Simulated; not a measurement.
# CaO (Fm-3m): Li_Ca, q = 0

One charge state (0) of a substitutional impurity in CaO (Fm-3m), run in a cell of 54 host atoms with 1 Ca taken out and 1 Li put in.

Main program and level: unnamed code; plane-wave PAW DFT, r2SCAN; relaxation and single points of a defect supercell.

**1. Set-up**

The cell holds 54 atoms: 26 Ca, 27 O and 1 Li. Cell: a = 10.173 Å, b = 10.173 Å, c = 10.173 Å, α = 60.0°, β = 60.0°, γ = 60.0°. It derives from CaO (space group Fm-3m). Nearest the centre at fractional (0.667, 0.667, 0.333): Li51 at 0.00 Å, O28 at 2.40 Å, O44 at 2.40 Å, O32 at 2.40 Å, O34 at 2.40 Å, O46 at 2.40 Å, O50 at 2.40 Å, Ca21 at 3.39 Å.

Known beforehand: the electronic dielectric constant, 3.85, and the static one, 16.67, computed on the host (DFPT, PBEsol, on the r2SCAN cell), and a cell off the functional's own equilibrium shifts the ionic part.

The cell's shortest repeat is 10.2 Å.

Spin is on, and the cell's moment is fixed at 1 μB.

**2. Relaxation, r2SCAN**

Each atom starts 0.05 Å or so off its site in a random direction: a symmetric start keeps its symmetry, and would miss off-centre moves and Jahn–Teller distortions. Forces are taken at one point at (¼, ¼, ¼). The electron count is odd, so at least one spin is unpaired; this run locks the moment at 1 μB.

The input, q0_M1.relax/input.yaml:

```yaml
crystal:
  lattice:
    - [0.0, 7.19307716, 7.19307716]
    - [7.19307716, 0.0, 7.19307716]
    - [7.19307716, 7.19307716, 0.0]
  atoms:
    - { symbol: Ca, position: [0.0, 0.0, 0.0] }
    - { symbol: O, position: [0.16666667, 0.16666667, 0.16666667] }
    - { symbol: Ca, position: [0.0, 0.0, 0.33333333] }
    - { symbol: O, position: [0.16666667, 0.16666667, 0.5] }
    - { symbol: Ca, position: [0.0, 0.0, 0.66666667] }
    - { symbol: O, position: [0.16666667, 0.16666667, 0.83333333] }
    - { symbol: Ca, position: [0.0, 0.33333333, 0.0] }
    - { symbol: O, position: [0.16666667, 0.5, 0.16666667] }
    - { symbol: Ca, position: [0.0, 0.33333333, 0.33333333] }
    - { symbol: O, position: [0.16666667, 0.5, 0.5] }
    - { symbol: Ca, position: [0.0, 0.33333333, 0.66666667] }
    - { symbol: O, position: [0.16666667, 0.5, 0.83333333] }
    - { symbol: Ca, position: [0.0, 0.66666667, 0.0] }
    - { symbol: O, position: [0.16666667, 0.83333333, 0.16666667] }
    - { symbol: Ca, position: [0.0, 0.66666667, 0.33333333] }
    - { symbol: O, position: [0.16666667, 0.83333333, 0.5] }
    - { symbol: Ca, position: [0.0, 0.66666667, 0.66666667] }
    - { symbol: O, position: [0.16666667, 0.83333333, 0.83333333] }
    - { symbol: Ca, position: [0.33333333, 0.0, 0.0] }
    - { symbol: O, position: [0.5, 0.16666667, 0.16666667] }
    - { symbol: Ca, position: [0.33333333, 0.0, 0.33333333] }
    - { symbol: O, position: [0.5, 0.16666667, 0.5] }
    - { symbol: Ca, position: [0.33333333, 0.0, 0.66666667] }
    - { symbol: O, position: [0.5, 0.16666667, 0.83333333] }
    - { symbol: Ca, position: [0.33333333, 0.33333333, 0.0] }
    - { symbol: O, position: [0.5, 0.5, 0.16666667] }
    - { symbol: Ca, position: [0.33333333, 0.33333333, 0.33333333] }
    - { symbol: O, position: [0.5, 0.5, 0.5] }
    - { symbol: Ca, position: [0.33333333, 0.33333333, 0.66666667] }
    - { symbol: O, position: [0.5, 0.5, 0.83333333] }
    - { symbol: Ca, position: [0.33333333, 0.66666667, 0.0] }
    - { symbol: O, position: [0.5, 0.83333333, 0.16666667] }
    - { symbol: Ca, position: [0.33333333, 0.66666667, 0.33333333] }
    - { symbol: O, position: [0.5, 0.83333333, 0.5] }
    - { symbol: Ca, position: [0.33333333, 0.66666667, 0.66666667] }
    - { symbol: O, position: [0.5, 0.83333333, 0.83333333] }
    - { symbol: Ca, position: [0.66666667, 0.0, 0.0] }
    - { symbol: O, position: [0.83333333, 0.16666667, 0.16666667] }
    - { symbol: Ca, position: [0.66666667, 0.0, 0.33333333] }
    - { symbol: O, position: [0.83333333, 0.16666667, 0.5] }
    - { symbol: Ca, position: [0.66666667, 0.0, 0.66666667] }
    - { symbol: O, position: [0.83333333, 0.16666667, 0.83333333] }
    - { symbol: Ca, position: [0.66666667, 0.33333333, 0.0] }
    - { symbol: O, position: [0.83333333, 0.5, 0.16666667] }
    - { symbol: Ca, position: [0.66666667, 0.33333333, 0.33333333] }
    - { symbol: O, position: [0.83333333, 0.5, 0.5] }
    - { symbol: Ca, position: [0.66666667, 0.33333333, 0.66666667] }
    - { symbol: O, position: [0.83333333, 0.5, 0.83333333] }
    - { symbol: Ca, position: [0.66666667, 0.66666667, 0.0] }
    - { symbol: O, position: [0.83333333, 0.83333333, 0.16666667] }
    - { symbol: Li, position: [0.66666667, 0.66666667, 0.33333333] }
    - { symbol: O, position: [0.83333333, 0.83333333, 0.5] }
    - { symbol: Ca, position: [0.66666667, 0.66666667, 0.66666667] }
    - { symbol: O, position: [0.83333333, 0.83333333, 0.83333333] }
  host:
    repeats: [3, 3, 3]
    atoms:
      - { symbol: Ca, position: [0.0, 0.0, 0.0] }
      - { symbol: O, position: [0.5, 0.5, 0.5] }
basis:
  ecutwfc: 500
  xc_grid: 2
hamiltonian:
  xc: r2scan
  pseudopotentials: { kind: paw, paw: { folder: soft_1 } }
kpoints:
  mp_grid: { grid: [1, 1, 1], shift: [0.25, 0.25, 0.25] }
magnetization:
  spin_polarized: true
  initial_magnetization: 1
  spin_locking: { lock_magnetization: hard }
scf:
  occupations: { method: fixed }
  max_iter: 60
output:
  forces: true
  charged_corrections:
    epsilon: 3.85
    static_epsilon: 16.67
    defect_position: [0.666667, 0.666667, 0.333333]
relax:
  f_tol: 0.02
  max_steps: 80
  random_displacement: { amplitude: 0.05, seed: 1597 }
checkpoint:
  write: "../q0_M1.relax.run"
  compress: false
  write_wavefunctions: true
  write_every: 100000
```

On the command line:

```console
$ dft run input.yaml --threads 4 --pin off --max-ram 15073MiB --backend cpu --events-out ev --progress --plain --runs-dir out
```

Numbers of over 12 decimals in the logs are rounded to 6 here.

Output:

```text
[... repeated set-up lines and file paths are left out, and long positions are rounded to six places ...]
Warning: This run holds its total moment fixed (magnetization.spin_locking.lock_magnetization: hard) and mixes its density by anderson or broyden (scf.mixing.algorithm, typed or taken by auto). [...]
Engine: dft, x86_64-unknown-linux-gnu
Pseudopotentials: kind: paw
Pseudopotential: Ca, paw, valence charge 10, recommended cutoff 500 eV (meta_gga), soft_1/Ca.paw
Pseudopotential: O, paw, valence charge 6, recommended cutoff 500 eV (meta_gga), soft_1/O.paw
Pseudopotential: Li, paw, valence charge 3, recommended cutoff 500 eV (meta_gga), soft_1/Li.paw
Functional definition: r2SCAN
  parameter k0 = 0.174
  parameter k1 = 0.065
  parameter a1 = 4.9479
  exchange = r2scan_x(k0 = k0, k1 = k1, a1 = a1)
  correlation = r2scan_c
Crystal: 54 atoms, lattice volume = 744.345 Å³
Basis set: ecut = 500 eV, 18883 PW (Γ), exchange–correlation on 150×150×150 points (8 copies of the dense FFT grid, shifted against one another)
Bands: 267, of which v1, the nominal top of the filled ones, is band 213 counted from 1 (212 counted from 0)
Symmetry: 1 space group operations
k-points: 1
Non-local potential: Ca, projectors of the file, l = 0: 3, l = 1: 2, l = 2: 2
Non-local potential: O, projectors of the file, l = 0: 2, l = 1: 2, l = 2: 1
Non-local potential: Li, projectors of the file, l = 0: 3, l = 1: 2, l = 2: 1
PAW form: soft (Blöchl's): semilocal exchange-correlation on the pseudo side does not see the compensation charge
PAW frozen core: Ca, regenerated for the run's functional (the file was generated under x = pbe(κ = 0.804, μ = 0.219515), c = pbe(β = 0.066725))
PAW frozen core: O, regenerated for the run's functional (the file was generated under x = pbe(κ = 0.804, μ = 0.219515), c = pbe(β = 0.066725))
PAW one-centre angular grid: Ca, 302 points (default); XC on 160 Gauss nodes
PAW one-centre angular grid: O, 302 points (default); XC on 160 Gauss nodes
PAW one-centre angular grid: Li, 302 points (default); XC on 295 of its mesh's 2161 points in the sphere
Initial density: superposition of atomic densities (chi_scale 0.1, normalization cell, long waves kept (reshape's long-wave potential 0.20 eV rms))
Starting moments: Σ|m| = 1 μB on 54 of 54 sites
Initial wavefunctions: pseudopotential atomic-orbital guess
Functional: x = r2scan, c = r2scan; τ floored in thin density (d = 2e-4 eV/Å³)
SCF iter   1: F=—  HF=-63023.552152 eV  |F-HF|=—  |Δ(HF+E_count)|=         —  Δρ=4.75e-2 (↑4.30e-2 ↓4.75e-2)  dr2=5.64e1  dr2_τ=3.44e-1  dr2_m=3.51e-1  M=1.000 μB ∫|m|=1.078 μB  β_m=1.20  ethr=3.10e-3  ⟨swp⟩=5.0  Hψ=1900  notcnv=0  defer=108
preconditioner: auto → Resta (q_TF=auto, 2.485 Å⁻¹)  ε∞=3.1  [insulator: Δε(μ)=0.151 eV  Ē_g=18.214 eV  n_scr=180 (ndim 8)  ℏωp=26.2 eV  f_vac=0.000  ε∞_Penn≈3.1]
spin=Collinear: Resta preconditioning applied to the charge; magnetization (m = ρ↑ − ρ↓) channel mixes plain (no charge-response kernel on spin).
SCF iter   2: F=—  HF=-63017.247334 eV  |F-HF|=—  |Δ(HF+E_count)|=    6.30e0  Δρ=1.92e-2 (↑1.92e-2 ↓1.91e-2)  dr2=1.21e1  dr2_τ=2.20e-1  dr2_m=4.17e-3  M=1.000 μB ∫|m|=1.160 μB  β_m=1.20  ethr=3.10e-3  ⟨swp⟩=9.0  Hψ=1803  notcnv=0  defer=103  κ⁻¹=1.0e0(r=1)
SCF iter   3: F=—  HF=-63016.932659 eV  |F-HF|=—  |Δ(HF+E_count)|=   3.15e-1  Δρ=1.94e-2 (↑1.20e-2 ↓1.94e-2)  dr2=7.00e0  dr2_τ=9.77e-2  dr2_m=4.17e-1  M=1.000 μB ∫|m|=1.255 μB  β_m=1.20  ethr=2.84e-3  ⟨swp⟩=2.5  Hψ=830  notcnv=0  defer=101  κ⁻¹=1.4e-1(r=2)
SCF iter   4: F=—  HF=-63017.361161 eV  |F-HF|=—  |Δ(HF+E_count)|=   4.29e-1  Δρ=1.09e-2 (↑9.94e-3 ↓1.09e-2)  dr2=3.67e0  dr2_τ=3.49e-2  dr2_m=1.93e-2  M=1.000 μB ∫|m|=1.213 μB  β_m=1.20  ethr=1.65e-3  ⟨swp⟩=2.0  Hψ=563  notcnv=0  defer=102  κ⁻¹=2.8e-2(r=3)
SCF iter   5: F=—  HF=-63018.269416 eV  |F-HF|=—  |Δ(HF+E_count)|=   9.08e-1  Δρ=2.22e-2 (↑5.67e-3 ↓2.22e-2)  dr2=5.92e0  dr2_τ=1.08e-1  dr2_m=7.01e-1  M=1.000 μB ∫|m|=1.387 μB  β_m=1.20  ethr=8.63e-4  ⟨swp⟩=4.0  Hψ=1098  notcnv=0  defer=104  κ⁻¹=1.4e-2(r=4)
SCF iter   6: F=—  HF=-63018.130035 eV  |F-HF|=—  |Δ(HF+E_count)|=   1.39e-1  Δρ=1.60e-2 (↑5.40e-3 ↓1.60e-2)  dr2=3.38e0  dr2_τ=5.43e-2  dr2_m=3.56e-1  M=1.000 μB ∫|m|=1.345 μB  β_m=1.20  ethr=8.63e-4  ⟨swp⟩=2.0  Hψ=735  notcnv=0  defer=103  κ⁻¹=3.7e-3(r=5)
SCF iter   7: F=—  HF=-63018.093901 eV  |F-HF|=—  |Δ(HF+E_count)|=   3.61e-2  Δρ=8.89e-3 (↑3.78e-3 ↓8.89e-3)  dr2=8.09e-1  dr2_τ=1.74e-2  dr2_m=1.75e-1  M=1.000 μB ∫|m|=1.269 μB  β_m=1.20  ethr=7.94e-4  ⟨swp⟩=2.5  Hψ=619  notcnv=0  defer=103  κ⁻¹=1.9e-3(r=6)
SCF iter   8: F=—  HF=-63018.197692 eV  |F-HF|=—  |Δ(HF+E_count)|=   1.04e-1  Δρ=6.74e-3 (↑2.12e-3 ↓6.74e-3)  dr2=5.30e-1  dr2_τ=9.40e-3  dr2_m=7.76e-2  M=1.000 μB ∫|m|=1.241 μB  β_m=1.20  ethr=1.90e-4  ⟨swp⟩=2.0  Hψ=718  notcnv=0  defer=105  κ⁻¹=1.9e-3(r=7)
SCF iter   9: F=—  HF=-63018.199993 eV  |F-HF|=—  |Δ(HF+E_count)|=   2.30e-3  Δρ=4.33e-3 (↑1.43e-3 ↓4.33e-3)  dr2=2.57e-1  dr2_τ=3.61e-3  dr2_m=2.62e-2  M=1.000 μB ∫|m|=1.231 μB  β_m=1.20  ethr=1.25e-4  ⟨swp⟩=2.0  Hψ=630  notcnv=0  defer=105  κ⁻¹=4.4e-4(r=8)
SCF iter  10: F=—  HF=-63018.192747 eV  |F-HF|=—  |Δ(HF+E_count)|=   7.25e-3  Δρ=2.23e-3 (↑8.15e-4 ↓2.23e-3)  dr2=7.42e-2  dr2_τ=1.03e-3  dr2_m=6.59e-3  M=1.000 μB ∫|m|=1.230 μB  β_m=1.20  ethr=6.04e-5  ⟨swp⟩=3.0  Hψ=581  notcnv=0  defer=105  κ⁻¹=2.3e-4(r=8)
SCF iter  11: F=—  HF=-63018.190971 eV  |F-HF|=—  |Δ(HF+E_count)|=   1.78e-3  Δρ=8.44e-4 (↑3.82e-4 ↓8.44e-4)  dr2=6.69e-3  dr2_τ=1.11e-4  dr2_m=1.01e-3  M=1.000 μB ∫|m|=1.228 μB  β_m=1.20  ethr=1.75e-5  ⟨swp⟩=4.5  Hψ=473  notcnv=0  defer=105  κ⁻¹=2.2e-4(r=8)
SCF iter  12: F=—  HF=-63018.193948 eV  |F-HF|=—  |Δ(HF+E_count)|=   2.98e-3  Δρ=1.15e-3 (↑2.79e-4 ↓1.15e-3)  dr2=6.78e-3  dr2_τ=7.43e-5  dr2_m=1.67e-3  M=1.000 μB ∫|m|=1.229 μB  β_m=1.20  ethr=1.57e-6  ⟨swp⟩=2.0  Hψ=659  notcnv=0  defer=105  κ⁻¹=5.1e-5(r=8)
SCF iter  13: F=—  HF=-63018.193936 eV  |F-HF|=—  |Δ(HF+E_count)|=   1.20e-5  Δρ=1.31e-3 (↑2.74e-4 ↓1.31e-3)  dr2=9.97e-3  dr2_τ=1.23e-4  dr2_m=2.33e-3  M=1.000 μB ∫|m|=1.230 μB  β_m=1.20  ethr=1.57e-6  ⟨swp⟩=1.0  Hψ=433  notcnv=0  defer=105  κ⁻¹=5.2e-6(r=8)
SCF iter  14: F=—  HF=-63018.195166 eV  |F-HF|=—  |Δ(HF+E_count)|=   1.23e-3  Δρ=1.75e-3 (↑2.55e-4 ↓1.75e-3)  dr2=2.08e-2  dr2_τ=2.79e-4  dr2_m=4.66e-3  M=1.000 μB ∫|m|=1.230 μB  β_m=1.20  ethr=1.57e-6  ⟨swp⟩=2.0  Hψ=527  notcnv=0  defer=105  κ⁻¹=3.1e-6(r=8)
[...]
SCF iter   3: F=—  HF=-63019.012508 eV  |F-HF|=—  |Δ(HF+E_count)|=   2.62e-7  Δρ=3.09e-5 (↑1.98e-5 ↓3.09e-5)  dr2=8.52e-6  dr2_τ=1.10e-7  dr2_m=3.33e-7  M=1.000 μB ∫|m|=1.261 μB  β_m=1.20  ethr=3.96e-9  ⟨swp⟩=2.0  Hψ=540  notcnv=0  defer=96  κ⁻¹=4.2e-2(r=2)
SCF iter   4: F=—  HF=-63019.012509 eV  |F-HF|=—  |Δ(HF+E_count)|=   1.33e-6  Δρ=2.80e-5 (↑1.66e-5 ↓2.80e-5)  dr2=5.80e-6  dr2_τ=5.30e-8  dr2_m=2.79e-7  M=1.000 μB ∫|m|=1.261 μB  β_m=1.20  ethr=2.00e-9  ⟨swp⟩=2.0  Hψ=623  notcnv=0  defer=96  κ⁻¹=1.3e-2(r=3)
SCF iter   5: F=—  HF=-63019.012510 eV  |F-HF|=—  |Δ(HF+E_count)|=   1.26e-6  Δρ=2.57e-5 (↑1.52e-5 ↓2.57e-5)  dr2=4.66e-6  dr2_τ=2.67e-8  dr2_m=2.12e-7  M=1.000 μB ∫|m|=1.261 μB  β_m=1.20  ethr=1.36e-9  ⟨swp⟩=2.0  Hψ=625  notcnv=0  defer=96  κ⁻¹=1.3e-3(r=4)
SCF iter   6: F=—  HF=-63019.012512 eV  |F-HF|=—  |Δ(HF+E_count)|=   1.77e-6  Δρ=2.15e-5 (↑1.30e-5 ↓2.15e-5)  dr2=3.26e-6  dr2_τ=1.57e-8  dr2_m=1.30e-7  M=1.000 μB ∫|m|=1.261 μB  β_m=1.20  ethr=1.10e-9  ⟨swp⟩=2.0  Hψ=703  notcnv=0  defer=96  κ⁻¹=3.5e-4(r=5)
SCF iter   7: F=—  HF=-63019.012515 eV  |F-HF|=—  |Δ(HF+E_count)|=   2.99e-6  Δρ=1.37e-5 (↑6.90e-6 ↓1.37e-5)  dr2=1.41e-6  dr2_τ=1.23e-8  dr2_m=1.07e-7  M=1.000 μB ∫|m|=1.261 μB  β_m=1.20  ethr=7.67e-10  ⟨swp⟩=3.0  Hψ=795  notcnv=0  defer=96  κ⁻¹=1.8e-4(r=6)
SCF iter   8: F=—  HF=-63019.012516 eV  |F-HF|=—  |Δ(HF+E_count)|=   1.22e-6  Δρ=9.43e-6 (↑4.73e-6 ↓9.43e-6)  dr2=8.02e-7  dr2_τ=6.43e-9  dr2_m=5.22e-8  M=1.000 μB ∫|m|=1.261 μB  β_m=1.20  ethr=3.31e-10  ⟨swp⟩=2.5  Hψ=812  notcnv=0  defer=96  κ⁻¹=1.8e-4(r=7)
SCF iter   9: F=—  HF=-63019.012517 eV  |F-HF|=—  |Δ(HF+E_count)|=   8.65e-7  Δρ=4.79e-6 (↑2.99e-6 ↓4.79e-6)  dr2=2.52e-7  dr2_τ=2.72e-9  dr2_m=1.12e-8  M=1.000 μB ∫|m|=1.261 μB  β_m=1.20  ethr=1.89e-10  ⟨swp⟩=3.0  Hψ=932  notcnv=0  defer=96  κ⁻¹=1.5e-4(r=8)
SCF iter  10: F=—  HF=-63019.012517 eV  |F-HF|=—  |Δ(HF+E_count)|=   1.01e-7  Δρ=2.71e-6 (↑2.30e-6 ↓2.71e-6)  dr2=8.06e-8  dr2_τ=1.30e-9  dr2_m=1.17e-9  M=1.000 μB ∫|m|=1.261 μB  β_m=1.20  ethr=2.35e-11  ⟨swp⟩=2.0  Hψ=1722  notcnv=0  κ⁻¹=2.3e-3(r=8)
SCF iter  11: F=—  HF=-63019.012517 eV  |F-HF|=—  |Δ(HF+E_count)|=   2.24e-8  Δρ=1.37e-6 (↑1.37e-6 ↓1.18e-6)  dr2=1.99e-8  dr2_τ=5.44e-10  dr2_m=1.58e-9  M=1.000 μB ∫|m|=1.261 μB  β_m=1.20  ethr=1.90e-11  ⟨swp⟩=3.0  Hψ=1154  notcnv=0  κ⁻¹=5.6e-3(r=8)
SCF iter  12: F=-63019.012517 eV  HF=-63019.012517 eV  |F-HF|=2.51e-9  |Δ(HF+E_count)|=   2.15e-8  Δρ=4.84e-7 (↑4.84e-7 ↓4.75e-7)  dr2=3.03e-9  dr2_τ=1.14e-10  dr2_m=2.35e-10  M=1.000 μB ∫|m|=1.261 μB  ethr=4.68e-12  ⟨swp⟩=3.5  Hψ=1260  notcnv=0
SCF 9 converged in 12 iterations: F = -63019.012517 eV  dr2 = 3.03e-9
relax step   9: F+E_penalty+E_count = -63019.01251734 eV  Δ(F+E_penalty+E_count) = -6.139e-6 eV  max|allowed force component| = 1.577e-3 eV/Å  Δτ_max = 0.0015 Å  (12 SCF iters, accepted)
NSCF: frozen V_eff on 1 k-points
the band table was solved once a step of the walk had ended and its energy, with any forces and stress, was formed, with the checks that follow a solve (2484 applications of the Hamiltonian). They found nothing against the state; [...]
iter 1 solved again at ethr=1.00e-12 eV; its pass at ethr=3.10e-3 eV (dr2=3.06e-9 eV) is discarded
SCF iter   1: F=—  HF=-63019.012517 eV  |F-HF|=—  |Δ(HF+E_count)|=         —  Δρ=4.84e-7 (↑4.84e-7 ↓4.76e-7)  dr2=3.03e-9  dr2_τ=1.14e-10  dr2_m=2.36e-10  M=1.000 μB ∫|m|=1.261 μB  β_m=1.20  ethr=1.00e-12  ⟨swp⟩=2.0  Hψ=1897  notcnv=0
SCF iter   2: F=-63019.012517 eV  HF=-63019.012517 eV  |F-HF|=1.69e-9  |Δ(HF+E_count)|=   1.34e-9  Δρ=3.36e-7 (↑3.21e-7 ↓3.36e-7)  dr2=1.62e-9  dr2_τ=4.67e-11  dr2_m=4.36e-11  M=1.000 μB ∫|m|=1.261 μB  ethr=1.00e-12  ⟨swp⟩=2.0  Hψ=967  notcnv=0
SCF 10 converged in 2 iterations: F = -63019.012517 eV  dr2 = 1.62e-9
NSCF: frozen V_eff on 1 k-points
the band table was solved once a step of the walk had ended and its energy, with any forces and stress, was formed, with the checks that follow a solve (1708 applications of the Hamiltonian). They found nothing against the state; [...]
SCF converged after 2 iterations
Stability not checked: this state was not tested for a lower state beside it, because the mixer in use, unlike msr1, does not test its closes by its own steps (another_mixer; see scf.mixing.algorithm and scf.lower_state_search)
Magnetization: 1.0000 μB (213.0000 up, 212.0000 down)
Absolute magnetization: 1.2624 μB (∫|ρ↑−ρ↓|, with the PAW one-centre terms)
Spin contamination: 0.0018 ħ² per cell (⟨S²⟩ above its minimum at these occupations)
Per-site moments (μB) at R_I (Å): [(-0.00150612, 0.969322), (0.043765, 0.988773), (-0.00125639, 0.988289), [... 51 left out ...]
Free energy (F): -63019.012517 eV
Harris-Foulkes:  -63019.012517 eV  (|F-HF|=1.69e-9)
Internal energy: -63019.012517 eV  (E = F + TS)
E sigma→0 (E₀):  -63019.012517 eV
Fermi energy:    7.078725 (↑ 7.040222, ↓ 7.078725) eV
--- Per-component energies (eV) ---
  E_band       = -3121.604915
  E_kinetic    = 11274.114743
  E_local      = -24001.856567  (includes V_loc(G=0)·N_el)
  E_nonlocal   = 3706.046879
  E_hartree    = 8000.657149
  E_xc         = -5281.927309
  E_vxc        = -7523.394171  (∫ρ·V_xc dr)
  E_paw        = -27118.742524  (= ΣΔE_a)
  E_vpaw       = -3041.139478  (= ΣTr[D̂ρ^β])
  E_aug_tail   = 0.007372  (compensation charges beyond the density's cutoff)
  E_vtau       = 463.301996  (kinetic-family band-sum trace: ∫τ·v_τ [+ j·A + Jᵃ·Aᵃ] dr)
  E_ewald      = -29590.712546
  E_core_change = -6.599714  (= ΣΔE_core)
  E_smearing   = -0.000000  (= −TS)
  E_closure    = 0.000000  (closes the sum)
  Σ components = -63019.012517   (vs F -63019.012517, Δ=0.00e0)
--- Forces (eV/Å), atoms counted from 1 ---
  atom   1  Ca    -0.00073935     0.00042003     0.00086092
  atom   2  O     -0.00048701     0.00044419     0.00052485
  [... 25 atoms left out ...]
  atom  28  O     -0.00049710     0.00041166    -0.00038955
  [... 3 atoms left out ...]
  atom  32  O     -0.00068258     0.00108016     0.00015940
  atom  33  Ca    -0.00064281    -0.00132314     0.00053760
  atom  34  O     -0.00219614     0.00036508    -0.00003321
  atom  35  Ca     0.00050459     0.00019393     0.00145822
  [... 8 atoms left out ...]
  atom  44  O     -0.00038879     0.00026866     0.00026895
  atom  45  Ca    -0.00180779     0.00048776     0.00094743
  atom  46  O     -0.00079000     0.00011749     0.00007868
  [... 3 atoms left out ...]
  atom  50  O     -0.00045282     0.00035402     0.00127825
  atom  51  Li    -0.00029310    -0.00014325     0.00080823
  [... 3 atoms left out ...]
  max |Σ_I F_I| component: 3.54e-2 eV/Å
--- Band table (eV) ---
  k-point 0 ↑: bands = ["-38.0390", "-31.8900", "-31.8598", "-31.8364", [... 259 left out ...] "15.5407", "15.6110", "15.6117", "15.6247"]
  k-point 0 ↓: bands = ["-38.0406", "-31.8919", "-31.8617", "-31.8383", [... 259 left out ...] "15.5537", "15.6157", "15.6175", "15.6266"]
--- Relaxed structure (9 steps of the walk, 8 accepted, 0 SCFs on fresh bases) ---
  F+E_penalty+E_count = -63019.01251734 eV   max|allowed force component| = 1.577e-3 eV/Å
  atoms:
    - { symbol: Ca, position: [0.000236, -0.000875, -7.363583902379972e-5] }
    - { symbol: O, position: [0.167324, 0.166259, 0.166297] }
    [... 25 atoms left out ...]
    - { symbol: O, position: [0.497257, 0.496877, 0.502813] }
    [... 3 atoms left out ...]
    - { symbol: O, position: [0.496935, 0.836460, 0.163156] }
    - { symbol: Ca, position: [0.337939, 0.666274, 0.333217] }
    - { symbol: O, position: [0.498322, 0.835422, 0.502001] }
    - { symbol: Ca, position: [0.337695, 0.666163, 0.662549] }
    [... 8 atoms left out ...]
    - { symbol: O, position: [0.838324, 0.495047, 0.161716] }
    - { symbol: Ca, position: [0.667168, 0.337542, 0.333002] }
    - { symbol: O, position: [0.837450, 0.496311, 0.503608] }
    [... 3 atoms left out ...]
    - { symbol: O, position: [0.836521, 0.836157, 0.163714] }
    - { symbol: Li, position: [0.662094, 0.671980, 0.336745] }
    [... 3 atoms left out ...]
```

Wall time 8.3 min (4 threads of Intel Xeon Platinum 8259CL at 2.50GHz (Skylake/Cascade Lake), shared host); peak memory 3.2 GiB.

[end of part 1 of 2]

[Logs are printed without paths, hosts, clocks, repeated set-up lines and the standing remarks that a program may print on its own settings, such as how far it seeks lower states.]

[Hosts, paths, dates, database ids (printed as entryN), source tags and the programs' standing remarks are cut or masked in the printed files.]

[A defect's name tells the site on which it was built; relaxed atoms can leave that site.]

[For some hosts the program warned that the k-mesh of the response run may be too coarse for force constants and the static dielectric constant; such warnings are not shown here.]
